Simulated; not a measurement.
# The self-interstitial B_i (4-fold void) in BP (F-43m) at charge +3

Aim: the structure, spin and electronic states of B_i (4-fold void) in BP (F-43m) with charge +3. The model is a cell of 54 host atoms with 1 B put in.

Program: an electronic-structure code. Level of theory: plane-wave PAW DFT, r2SCAN; relaxation and single points of a defect supercell at fixed charge in a uniform background. Results are calculated unless marked as measured.

**1. The structure**

The cell holds 55 atoms: 28 B and 27 P. Its edges and angles: a = 9.623 Å, b = 9.623 Å, c = 9.623 Å, α = 60.0°, β = 60.0°, γ = 60.0°. It derives from BP (space group F-43m). Nearest the centre at fractional (0.750, 0.083, 0.750): B55 at 0.00 Å, B41 at 1.96 Å, B37 at 1.96 Å, B5 at 1.96 Å, B47 at 1.96 Å, P36 at 2.27 Å, P52 at 2.27 Å, P22 at 2.27 Å. The cell carries charge +3.

Structure file:

```xyz
55
Lattice="0.0000 6.8048 6.8048 6.8048 0.0000 6.8048 6.8048 6.8048 0.0000" Properties=species:S:1:pos:R:3 pbc="T T T"
B     0.0000    0.0000    0.0000
P     3.4024    3.4024    3.4024
B     2.2683    2.2683    0.0000
P     5.6707    5.6707    3.4024
B     4.5365    4.5365    0.0000
P     7.9389    7.9389    3.4024
B     2.2683    0.0000    2.2683
P     5.6707    3.4024    5.6707
B     4.5365    2.2683    2.2683
P     7.9389    5.6707    5.6707
B     6.8048    4.5365    2.2683
P    10.2072    7.9389    5.6707
B     4.5365    0.0000    4.5365
P     7.9389    3.4024    7.9389
B     6.8048    2.2683    4.5365
P    10.2072    5.6707    7.9389
B     9.0731    4.5365    4.5365
P    12.4755    7.9389    7.9389
B     0.0000    2.2683    2.2683
P     3.4024    5.6707    5.6707
B     2.2683    4.5365    2.2683
P     5.6707    7.9389    5.6707
B     4.5365    6.8048    2.2683
P     7.9389   10.2072    5.6707
B     2.2683    2.2683    4.5365
P     5.6707    5.6707    7.9389
B     4.5365    4.5365    4.5365
P     7.9389    7.9389    7.9389
B     6.8048    6.8048    4.5365
P    10.2072   10.2072    7.9389
B     4.5365    2.2683    6.8048
P     7.9389    5.6707   10.2072
B     6.8048    4.5365    6.8048
P    10.2072    7.9389   10.2072
B     9.0731    6.8048    6.8048
P    12.4755   10.2072   10.2072
B     0.0000    4.5365    4.5365
P     3.4024    7.9389    7.9389
B     2.2683    6.8048    4.5365
P     5.6707   10.2072    7.9389
B     4.5365    9.0731    4.5365
P     7.9389   12.4755    7.9389
B     2.2683    4.5365    6.8048
P     5.6707    7.9389   10.2072
B     4.5365    6.8048    6.8048
P     7.9389   10.2072   10.2072
B     6.8048    9.0731    6.8048
P    10.2072   12.4755   10.2072
B     4.5365    4.5365    9.0731
P     7.9389    7.9389   12.4755
B     6.8048    6.8048    9.0731
P    10.2072   10.2072   12.4755
B     9.0731    9.0731    9.0731
P    12.4755   12.4755   12.4755
B     5.6707   10.2072    5.6707
```

The host's dielectric constants go in as inputs: 9.31 for the electrons alone, 9.42 with the ions, computed on the host (DFPT, PBEsol, on the r2SCAN cell), and a cell off the functional's own equilibrium shifts the ionic part.

The cell's shortest repeat is 9.6 Å.

Spin is on, and the cell's moment is fixed at 2 μB.

**2. Relaxing the atoms, r2SCAN**

Random displacements of about 0.05 Å break the site symmetry at the start, so that the relaxation can reach a distorted minimum if there is one. Forces are taken on a 2×2×2 shifted mesh. The cell holds 3 electrons fewer than the neutral one, with a uniform background that keeps it neutral on the whole. The moment is locked at 2 μB to get this spin state; other moments, where tried, are runs of their own.

Contents of qp3_M2.relax/input.yaml:

```yaml
crystal:
  lattice:
    - [0.0, 2.26826757, 2.26826757]
    - [2.26826757, 0.0, 2.26826757]
    - [2.26826757, 2.26826757, 0.0]
  atoms:
    - { symbol: B, position: [0.0, 0.0, 0.0] }
    - { symbol: P, position: [0.75, 0.75, 0.75] }
  supercell: [3, 3, 3]
  defects: [{ interstitial: { symbol: B, position: [0.75, 0.083333, 0.75] } }]
total_charge: 3
basis:
  ecutwfc: 500
  xc_grid: 2
hamiltonian:
  xc: r2scan
kpoints:
  mp_grid: { grid: [2, 2, 2], shift: [0.5, 0.5, 0.5] }
magnetization:
  spin_polarized: true
  initial_magnetization: 2
  spin_locking: { lock_magnetization: hard }
scf:
  occupations: { method: fixed }
  max_iter: 100
output:
  forces: true
  charged_corrections: { epsilon: 9.31, static_epsilon: 9.42 }
relax:
  f_tol: 0.02
  max_steps: 80
  random_displacement: { amplitude: 0.05, seed: 4976 }
checkpoint:
  write: "../qp3_M2.relax.run"
  compress: false
  write_wavefunctions: true
  write_every: 100000
```

Run with:

```sh
$ dft run input.yaml --threads 4 --pin off --max-ram 7536MiB --backend cpu --events-out ev --progress --plain --runs-dir out
```

Numbers of over 12 decimals in the logs are rounded to 6 here.

The log of the run:

```text
[... repeated set-up lines and file paths are left out, and long positions are rounded to six places ...]
Warning: This run holds its total moment fixed (magnetization.spin_locking.lock_magnetization: hard) and mixes its density by anderson or broyden (scf.mixing.algorithm, typed or taken by auto). [...]
Engine: dft, aarch64-unknown-linux-gnu
Pseudopotentials: kind: paw
Pseudopotential: B, paw, valence charge 3, recommended cutoff 500 eV (meta_gga), B.paw
Pseudopotential: P, paw, valence charge 5, recommended cutoff 500 eV (meta_gga), P.paw
Functional definition: r2SCAN
  parameter k0 = 0.174
  parameter k1 = 0.065
  parameter a1 = 4.9479
  exchange = r2scan_x(k0 = k0, k1 = k1, a1 = a1)
  correlation = r2scan_c
Crystal: 55 atoms, lattice volume = 630.197 Å³
Basis set: ecut = 500 eV, 16049 PW (Γ), exchange–correlation on 144×144×144 points (8 copies of the dense FFT grid, shifted against one another)
Bands: 164, of which v1, the nominal top of the filled ones, is band 108 counted from 1 (107 counted from 0)
Symmetry: 1 space group operations
k-points: 4 of 8 (time reversal used)
Non-local potential: B, projectors of the file, l = 0: 2, l = 1: 2, l = 2: 1
Non-local potential: P, projectors of the file, l = 0: 2, l = 1: 2, l = 2: 2
PAW form: soft (Blöchl's): semilocal exchange-correlation on the pseudo side does not see the compensation charge
PAW frozen core: B, regenerated for the run's functional (the file was generated under x = pbe(κ = 0.804, μ = 0.219515), c = pbe(β = 0.066725))
PAW frozen core: P, regenerated for the run's functional (the file was generated under x = pbe(κ = 0.804, μ = 0.219515), c = pbe(β = 0.066725))
PAW one-centre angular grid: B, 302 points (default); XC on 160 Gauss nodes
PAW one-centre angular grid: P, 302 points (default); XC on 160 Gauss nodes
Initial density: superposition of atomic densities (chi_scale 0.1, normalization cell)
Starting moments: Σ|m| = 2 μB on 55 of 55 sites
Initial wavefunctions: pseudopotential atomic-orbital guess
Functional: x = r2scan, c = r2scan; τ floored in thin density (d = 2e-4 eV/Å³)
SCF iter   1: F=—  HF=-24938.165773 eV  |F-HF|=—  |Δ(HF+E_count)|=         —  Δρ=4.29e-2 (↑4.29e-2 ↓4.23e-2)  dr2=4.86e1  dr2_τ=1.33e0  dr2_m=2.76e-2  M=2.000 μB ∫|m|=2.000 μB  β_m=1.20  ethr=3.10e-3  ⟨swp⟩=5.0  Hψ=4612  notcnv=0  defer=407
preconditioner: auto → Resta (q_TF=auto, 2.282 Å⁻¹)  ε∞=4.5  [insulator: Δε(μ)=0.218 eV  Ē_g=11.646 eV  n_scr=136 (ndim 8)  ℏωp=21.7 eV  f_vac=0.000  ε∞_Penn≈4.5]
spin=Collinear: Resta preconditioning applied to the charge; magnetization (m = ρ↑ − ρ↓) channel mixes plain (no charge-response kernel on spin).
SCF iter   2: F=—  HF=-24930.967338 eV  |F-HF|=—  |Δ(HF+E_count)|=    7.20e0  Δρ=2.95e-2 (↑2.95e-2 ↓2.94e-2)  dr2=2.19e1  dr2_τ=3.88e-2  dr2_m=1.58e-3  M=2.000 μB ∫|m|=2.046 μB  β_m=1.20  ethr=3.10e-3  ⟨swp⟩=2.8  Hψ=2190  notcnv=0  defer=428  κ⁻¹=1.0e0(r=1)
SCF iter   3: F=—  HF=-24927.572827 eV  |F-HF|=—  |Δ(HF+E_count)|=    3.39e0  Δρ=1.03e-2 (↑1.01e-2 ↓1.03e-2)  dr2=2.44e0  dr2_τ=9.21e-3  dr2_m=9.45e-4  M=2.000 μB ∫|m|=2.124 μB  β_m=1.20  ethr=3.10e-3  ⟨swp⟩=2.5  Hψ=1804  notcnv=0  defer=429  κ⁻¹=5.5e-2(r=2)
SCF iter   4: F=—  HF=-24927.527702 eV  |F-HF|=—  |Δ(HF+E_count)|=   4.51e-2  Δρ=5.02e-3 (↑5.02e-3 ↓5.02e-3)  dr2=6.61e-1  dr2_τ=1.64e-3  dr2_m=1.53e-4  M=2.000 μB ∫|m|=2.088 μB  β_m=1.20  ethr=1.13e-3  ⟨swp⟩=3.0  Hψ=1782  notcnv=0  defer=432  κ⁻¹=7.7e-3(r=3)
SCF iter   5: F=—  HF=-24927.497489 eV  |F-HF|=—  |Δ(HF+E_count)|=   3.02e-2  Δρ=1.06e-3 (↑9.99e-4 ↓1.06e-3)  dr2=1.82e-2  dr2_τ=4.72e-4  dr2_m=2.62e-4  M=2.000 μB ∫|m|=2.052 μB  β_m=1.20  ethr=3.06e-4  ⟨swp⟩=3.5  Hψ=1957  notcnv=0  defer=432  κ⁻¹=1.5e-4(r=4)
SCF iter   6: F=—  HF=-24927.502335 eV  |F-HF|=—  |Δ(HF+E_count)|=   4.85e-3  Δρ=5.95e-4 (↑5.95e-4 ↓5.76e-4)  dr2=4.38e-3  dr2_τ=1.87e-4  dr2_m=4.55e-5  M=2.000 μB ∫|m|=2.072 μB  β_m=1.20  ethr=8.40e-6  ⟨swp⟩=3.1  Hψ=1811  notcnv=0  defer=432  κ⁻¹=5.8e-5(r=5)
SCF iter   7: F=—  HF=-24927.504211 eV  |F-HF|=—  |Δ(HF+E_count)|=   1.88e-3  Δρ=2.87e-4 (↑2.87e-4 ↓2.87e-4)  dr2=9.92e-4  dr2_τ=2.99e-5  dr2_m=1.37e-5  M=2.000 μB ∫|m|=2.073 μB  β_m=1.20  ethr=2.03e-6  ⟨swp⟩=3.0  Hψ=2188  notcnv=0  defer=432  κ⁻¹=2.2e-5(r=6)
SCF iter   8: F=—  HF=-24927.504872 eV  |F-HF|=—  |Δ(HF+E_count)|=   6.61e-4  Δρ=9.50e-5 (↑8.53e-5 ↓9.50e-5)  dr2=1.12e-4  dr2_τ=1.69e-6  dr2_m=2.06e-6  M=2.000 μB ∫|m|=2.067 μB  β_m=1.20  ethr=4.59e-7  ⟨swp⟩=2.5  Hψ=1750  notcnv=0  defer=432  κ⁻¹=5.2e-6(r=7)
SCF iter   9: F=—  HF=-24927.504949 eV  |F-HF|=—  |Δ(HF+E_count)|=   7.66e-5  Δρ=2.33e-5 (↑2.07e-5 ↓2.33e-5)  dr2=7.08e-6  dr2_τ=2.72e-7  dr2_m=5.24e-7  M=2.000 μB ∫|m|=2.068 μB  β_m=1.20  ethr=4.63e-9  ⟨swp⟩=3.0  Hψ=4031  notcnv=0  κ⁻¹=5.8e-7(r=8)
SCF iter  10: F=—  HF=-24927.504945 eV  |F-HF|=—  |Δ(HF+E_count)|=   3.56e-6  Δρ=1.04e-5 (↑1.04e-5 ↓1.02e-5)  dr2=1.69e-6  dr2_τ=1.32e-7  dr2_m=3.71e-8  M=2.000 μB ∫|m|=2.068 μB  β_m=1.20  ethr=3.28e-9  ⟨swp⟩=4.5  Hψ=3209  notcnv=0  κ⁻¹=9.5e-8(r=8)
SCF iter  11: F=-24927.504941 eV  HF=-24927.504942 eV  |F-HF|=7.44e-7  |Δ(HF+E_count)|=   3.23e-6  Δρ=4.85e-6 (↑4.85e-6 ↓4.67e-6)  dr2=3.27e-7  dr2_τ=3.14e-8  dr2_m=8.15e-9  M=2.000 μB ∫|m|=2.068 μB  ethr=7.81e-10  ⟨swp⟩=3.5  Hψ=3076  notcnv=0
SCF 1 converged in 11 iterations: F = -24927.504941 eV  dr2 = 3.27e-7
  greatest PAW one-centre occupation: 0.779 electrons in one spin orbital (limit 2), on the P atom at site 23 (counted from 0), in its partial waves of l = 0
relax step   1: F+E_penalty+E_count = -24927.50494117 eV  Δ(F+E_penalty+E_count) = +0.000e0 eV  max|allowed force component| = 2.839e0 eV/Å  Δτ_max = 0.0000 Å  (11 SCF iters, dr2 threshold 1.00e-5 eV, accepted)
[... the SCF cycles and remarks between the steps are left out from here to the last step ...]
relax step   2: F+E_penalty+E_count = -24929.03637354 eV  Δ(F+E_penalty+E_count) = -1.531e0 eV  max|allowed force component| = 1.209e0 eV/Å  Δτ_max = 0.0792 Å  (8 SCF iters, dr2 threshold 1.00e-4 eV, accepted)
relax step   3: F+E_penalty+E_count = -24929.39887079 eV  Δ(F+E_penalty+E_count) = -3.625e-1 eV  max|allowed force component| = 6.829e-2 eV/Å  Δτ_max = 0.0527 Å  (6 SCF iters, dr2 threshold 9.14e-5 eV, accepted)
relax step   4: F+E_penalty+E_count = -24929.39314731 eV  Δ(F+E_penalty+E_count) = +5.723e-3 eV  max|allowed force component| = 1.530e-1 eV/Å  Δτ_max = 0.0719 Å  (11 SCF iters, rejected (line search))
relax step   5: F+E_penalty+E_count = -24929.40373410 eV  Δ(F+E_penalty+E_count) = -4.863e-3 eV  max|allowed force component| = 7.435e-2 eV/Å  Δτ_max = 0.0359 Å  (9 SCF iters, accepted)
[...]
SCF iter   4: F=—  HF=-24929.757032 eV  |F-HF|=—  |Δ(HF+E_count)|=   1.38e-5  Δρ=2.94e-5 (↑2.94e-5 ↓2.40e-5)  dr2=9.39e-6  dr2_τ=6.24e-8  dr2_m=1.77e-6  M=2.000 μB ∫|m|=2.108 μB  β_m=1.20  ethr=8.85e-8  ⟨swp⟩=2.5  Hψ=1711  notcnv=0  defer=432  κ⁻¹=1.3e-2(r=3)
SCF iter   5: F=—  HF=-24929.756822 eV  |F-HF|=—  |Δ(HF+E_count)|=   2.10e-4  Δρ=1.83e-5 (↑1.83e-5 ↓1.39e-5)  dr2=5.04e-6  dr2_τ=1.18e-8  dr2_m=1.10e-7  M=2.000 μB ∫|m|=2.108 μB  β_m=1.20  ethr=4.35e-9  ⟨swp⟩=2.6  Hψ=1775  notcnv=0  defer=432  κ⁻¹=1.5e-3(r=4)
SCF iter   6: F=—  HF=-24929.756822 eV  |F-HF|=—  |Δ(HF+E_count)|=   5.68e-9  Δρ=9.01e-6 (↑7.52e-6 ↓9.01e-6)  dr2=1.14e-6  dr2_τ=6.31e-9  dr2_m=2.84e-8  M=2.000 μB ∫|m|=2.108 μB  β_m=1.20  ethr=2.33e-9  ⟨swp⟩=2.0  Hψ=1753  notcnv=0  defer=432  κ⁻¹=8.8e-4(r=5)
SCF iter   7: F=—  HF=-24929.756822 eV  |F-HF|=—  |Δ(HF+E_count)|=   4.49e-7  Δρ=2.84e-6 (↑2.84e-6 ↓2.74e-6)  dr2=1.33e-7  dr2_τ=6.60e-10  dr2_m=1.31e-8  M=2.000 μB ∫|m|=2.108 μB  β_m=1.20  ethr=5.28e-10  ⟨swp⟩=2.5  Hψ=1720  notcnv=0  defer=432  κ⁻¹=1.1e-4(r=6)
SCF iter   8: F=—  HF=-24929.756822 eV  |F-HF|=—  |Δ(HF+E_count)|=   1.02e-7  Δρ=1.60e-6 (↑1.60e-6 ↓1.37e-6)  dr2=5.01e-8  dr2_τ=1.63e-10  dr2_m=1.56e-9  M=2.000 μB ∫|m|=2.108 μB  β_m=1.20  ethr=4.63e-11  ⟨swp⟩=4.6  Hψ=3916  notcnv=0  κ⁻¹=2.0e-5(r=7)
SCF iter   9: F=-24929.756822 eV  HF=-24929.756822 eV  |F-HF|=2.34e-9  |Δ(HF+E_count)|=   1.74e-8  Δρ=5.68e-7 (↑5.28e-7 ↓5.68e-7)  dr2=6.62e-9  dr2_τ=3.61e-11  dr2_m=3.46e-10  M=2.000 μB ∫|m|=2.108 μB  ethr=2.32e-11  ⟨swp⟩=3.8  Hψ=3081  notcnv=0
SCF 14 converged in 9 iterations: F = -24929.756822 eV  dr2 = 6.62e-9
relax step  14: F+E_penalty+E_count = -24929.75682228 eV  Δ(F+E_penalty+E_count) = -5.898e-3 eV  max|allowed force component| = 1.797e-2 eV/Å  Δτ_max = 0.0076 Å  (9 SCF iters, accepted)
NSCF: frozen V_eff on 4 k-points
the band table was solved once a step of the walk had ended and its energy, with any forces and stress, was formed, with the checks that follow a solve (7815 applications of the Hamiltonian). They found nothing against the state; [...]
iter 1 solved again at ethr=3.07e-12 eV; its pass at ethr=3.10e-3 eV (dr2=6.64e-9 eV) is discarded
SCF iter   1: F=—  HF=-24929.756822 eV  |F-HF|=—  |Δ(HF+E_count)|=         —  Δρ=5.68e-7 (↑5.27e-7 ↓5.68e-7)  dr2=6.63e-9  dr2_τ=3.60e-11  dr2_m=3.44e-10  M=2.000 μB ∫|m|=2.108 μB  β_m=1.20  ethr=3.07e-12  ⟨swp⟩=1.4  Hψ=3981  notcnv=0
SCF iter   2: F=-24929.756822 eV  HF=-24929.756822 eV  |F-HF|=1.33e-9  |Δ(HF+E_count)|=   2.70e-9  Δρ=3.84e-7 (↑3.83e-7 ↓3.84e-7)  dr2=3.55e-9  dr2_τ=1.29e-11  dr2_m=4.94e-11  M=2.000 μB ∫|m|=2.108 μB  ethr=3.07e-12  ⟨swp⟩=2.6  Hψ=2277  notcnv=0
SCF 15 converged in 2 iterations: F = -24929.756822 eV  dr2 = 3.55e-9
NSCF: frozen V_eff on 4 k-points
the band table was solved once a step of the walk had ended and its energy, with any forces and stress, was formed, with the checks that follow a solve (4791 applications of the Hamiltonian). They found nothing against the state; [...]
SCF converged after 2 iterations
Stability not checked: this state was not tested for a lower state beside it, because the mixer in use, unlike msr1, does not test its closes by its own steps (another_mixer; see scf.mixing.algorithm and scf.lower_state_search)
Magnetization: 2.0000 μB (109.0000 up, 107.0000 down)
Absolute magnetization: 2.1110 μB (∫|ρ↑−ρ↓|, with the PAW one-centre terms)
Spin contamination: 0.0107 ħ² per cell (⟨S²⟩ above its minimum at these occupations)
Per-site moments (μB) at R_I (Å): [(0.019629, 0.802838), (0.011118, 0.805332), (0.018535, 0.804427), [... 52 left out ...]
Free energy (F): -24929.756822 eV
Harris-Foulkes:  -24929.756822 eV  (|F-HF|=1.33e-9)
Internal energy: -24929.756822 eV  (E = F + TS)
E sigma→0 (E₀):  -24929.756822 eV
Fermi energy:    9.181060 (↑ 9.261395, ↓ 9.100725) eV
--- Per-component energies (eV) ---
  E_band       = 524.929265
  E_kinetic    = 3277.849055
  E_local      = -1805.041575  (includes V_loc(G=0)·N_el)
  E_nonlocal   = 1194.156885
  E_hartree    = 463.790114
  E_xc         = -2458.425500
  E_vxc        = -2915.187003  (∫ρ·V_xc dr)
  E_paw        = -17784.984896  (= ΣΔE_a)
  E_vpaw       = -287.529833  (= ΣTr[D̂ρ^β])
  E_aug_tail   = -0.000027  (compensation charges beyond the density's cutoff)
  E_vtau       = 133.101575  (kinetic-family band-sum trace: ∫τ·v_τ [+ j·A + Jᵃ·Aᵃ] dr)
  E_ewald      = -7814.131763
  E_core_change = -2.969116  (= ΣΔE_core)
  E_smearing   = -0.000000  (= −TS)
  E_closure    = -0.000000  (closes the sum)
  E_deformation_potential = 49.420456  (in the stress; not in F)
  Σ components = -24929.756822   (vs F -24929.756822, Δ=0.00e0)
--- Forces (eV/Å), atoms counted from 1 ---
  atom   1  B     -0.00328879    -0.00169693     0.00513817
  atom   2  P      0.00765519     0.00638120    -0.00383697
  [... 2 atoms left out ...]
  atom   5  B     -0.00547633    -0.00633701     0.00603831
  [... 16 atoms left out ...]
  atom  22  P      0.00742857     0.01073805    -0.00233302
  [... 1 atom left out ...]
  atom  24  P     -0.00021948    -0.00369655     0.00626871
  [... 11 atoms left out ...]
  atom  36  P     -0.00129515    -0.00426577    -0.00925455
  atom  37  B     -0.00129296     0.00092606     0.00206237
  [... 3 atoms left out ...]
  atom  41  B     -0.00212539    -0.00160067    -0.00212665
  [... 5 atoms left out ...]
  atom  47  B      0.00550482    -0.00486603     0.00135953
  [... 4 atoms left out ...]
  atom  52  P      0.00794541     0.00209581    -0.00436208
  [... 1 atom left out ...]
  atom  54  P      0.00399605     0.00251422    -0.00518408
  atom  55  B     -0.01248972     0.01799502     0.00591244
  max |Σ_I F_I| component: 9.51e-4 eV/Å
--- Charged-cell corrections in eV (Makov–Payne, q = +3.000 e, ε = 9.420) ---
  F (periodic)     = -24929.756822  (uncorrected; the corrections below are reported, never added to it)
  E_corr1          = +2.317363  (monopole, q²α_M/2εL)
  F Makov-Payne    = -24927.439459  (F + E_corr1; no measured alignment; for a localised charge, not one spread in a band: unchecked)
  no potential alignment in this run, which stands beside a crystal: run the host's input off dft write-host-input, and read the two finished runs by dft place-levels (neither reads a slab, a wire or a sheet, whose cell leaves a vacuum)
--- Band table (eV; the first three rows and the last of 8) ---
  k-point 0 ↑: bands = ["-7.3595", "-6.2224", "-5.5788", "-5.3704", [... 156 left out ...] "15.6037", "15.7483", "16.2822", "16.5400"]
  k-point 1 ↑: bands = ["-7.2527", "-6.2727", "-5.9434", "-5.5362", [... 156 left out ...] "15.7275", "15.8510", "15.9045", "15.9375"]
  [... further k-points left out ...]
--- Relaxed structure (14 steps of the walk, 12 accepted, 0 SCFs on fresh bases) ---
  F+E_penalty+E_count = -24929.75682228 eV   max|allowed force component| = 1.797e-2 eV/Å
  atoms:
    - { symbol: B, position: [0.001836, -0.001053, 7.053787847227677e-5] }
    - { symbol: P, position: [0.250295, 0.250067, 0.251433] }
    [... 2 atoms left out ...]
    - { symbol: B, position: [0.006667, -0.002629, 0.664370] }
    [... 16 atoms left out ...]
    - { symbol: P, position: [0.574520, 0.257515, 0.577835] }
    [... 1 atom left out ...]
    - { symbol: P, position: [0.574374, 0.257321, 0.924310] }
    [... 11 atoms left out ...]
    - { symbol: P, position: [0.574674, 0.911241, 0.924230] }
    - { symbol: B, position: [0.674407, -0.001949, -0.004422] }
    [... 3 atoms left out ...]
    - { symbol: B, position: [0.674529, -0.001795, 0.664909] }
    [... 5 atoms left out ...]
    - { symbol: B, position: [0.674503, 0.328621, 0.664834] }
    [... 4 atoms left out ...]
    - { symbol: P, position: [0.924424, 0.914163, 0.580884] }
    [... 1 atom left out ...]
    - { symbol: P, position: [0.924279, 0.914175, 0.914760] }
    - { symbol: B, position: [0.644913, 0.118568, 0.784970] }
```

Elapsed: 11 min, on 4 threads of Arm Neoverse V2, shared host; peak memory 3.6 GiB; 45 min of CPU time.

Relaxation path:

```
step  energy less that of the first step (eV)  largest force component (eV/Å)
   1                                   0.0000                          2.8389
   2                                  -1.5314                          1.2090
   3                                  -1.8939                          0.0683
   4                                  -1.8882                          0.1530
   5                                  -1.8988                          0.0743
   6                                  -1.9014                          0.0898
   7                                  -1.9166                          0.2650
   8                                  -1.9311                          0.6721
   9                                  -2.1005                          0.3988
  10                                  -2.1909                          0.5774
  11                                  -2.2350                          0.1946
  12                                  -2.2460                          0.1212
  13                                  -2.2443                          0.1481
  14                                  -2.2519                          0.0180
```

Relaxation steps 4, 13 were tried and not accepted.

The atoms that moved most (Å, from the sites as typed, ahead of the random displacement, the mean shift of all atoms taken out):

```
atom      dx      dy      dz  length
 B55   0.476  -0.477  -0.474   0.824
 P24   0.100  -0.008  -0.010   0.101
 P22   0.012  -0.097  -0.007   0.098
 P36   0.013  -0.007  -0.094   0.096
 B47  -0.046   0.041   0.023   0.066
 B41  -0.026   0.042   0.043   0.065
 B37  -0.045   0.023   0.041   0.065
 P52  -0.036   0.037   0.037   0.063
```

The largest force component ends at 0.0180 eV/Å, within the tolerance of 0.02 eV/Å. The energy fell by 2.25 eV, counted from the randomly displaced start.

Neighbours of B55 at the end:

```
atom  distance (Å)
 B47         1.848
 B37         1.852
 B41         1.854
 P22         2.000
 P36         2.001
 P24         2.004
  B5         2.842
 P52         2.873
 P40         2.874
 P54         2.876
```

[end of part 1 of 2]

[Logs are printed without paths, hosts, clocks, repeated set-up lines and the standing remarks that a program may print on its own settings, such as how far it seeks lower states.]

[Hosts, paths, dates, database ids (printed as entryN), source tags and the programs' standing remarks are cut or masked in the printed files.]

[A defect's name tells the site on which it was built; relaxed atoms can leave that site.]

[For some hosts the program warned that the k-mesh of the response run may be too coarse for force constants and the static dielectric constant; such warnings are not shown here.]
